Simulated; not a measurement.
```
Be (Im-3m, 1 atom in the cell): from the cell to its phonons
1.0
    -1.24641    1.24641    1.24641
     1.24641   -1.24641    1.24641
     1.24641    1.24641   -1.24641
Be
1
Direct
  0.00000 0.00000 0.00000
# method: DFT PBEsol, scalar-relativistic, plane waves, PAW
# program: unnamed code
# settings of one run: cutoff 420 eV, 24×24×24 k-mesh, 6×6×6 q-mesh, Methfessel-Paxton occupations, smearing width 0.15 eV
# cost: 4 runs, 2.6 min in all on 4 threads of Arm Neoverse V1, shared host (the runs of this entry)
# notes: This is not the structure that Be takes at ambient pressure and room temperature (hexagonal, No. 194); it is a model or a phase of other conditions. The program’s warnings: eigensolver not converged and vibrations at or below zero. With no gap, or one that is small against the smearing, the frequencies hang on the k mesh and the smearing, most of all near Kohn anomalies. A phonon run warned that its eigensolver left some bands unconverged in a pass. These are harmonic frequencies at zero temperature: anharmonic shifts, linewidths and thermal expansion are left out.
# space group after relaxation (within 0.01 Å): Im-3m
# volume per atom: 7.75 Å³
# electronic character: no gap on this mesh
# lowest mode on the q mesh (acoustic modes at Γ apart): -39.9 cm⁻¹
# highest frequency on the path or at a solved wavevector: 686 cm⁻¹
# imaginary modes on the 6×6×6 q mesh: yes
```

[Logs are printed without paths, hosts, clocks, repeated set-up lines and the standing remarks that a program may print on its own settings, such as how far it seeks lower states.]

[Hosts, paths, dates, database ids (printed as entryN), source tags and the programs' standing remarks are cut or masked in the printed files.]
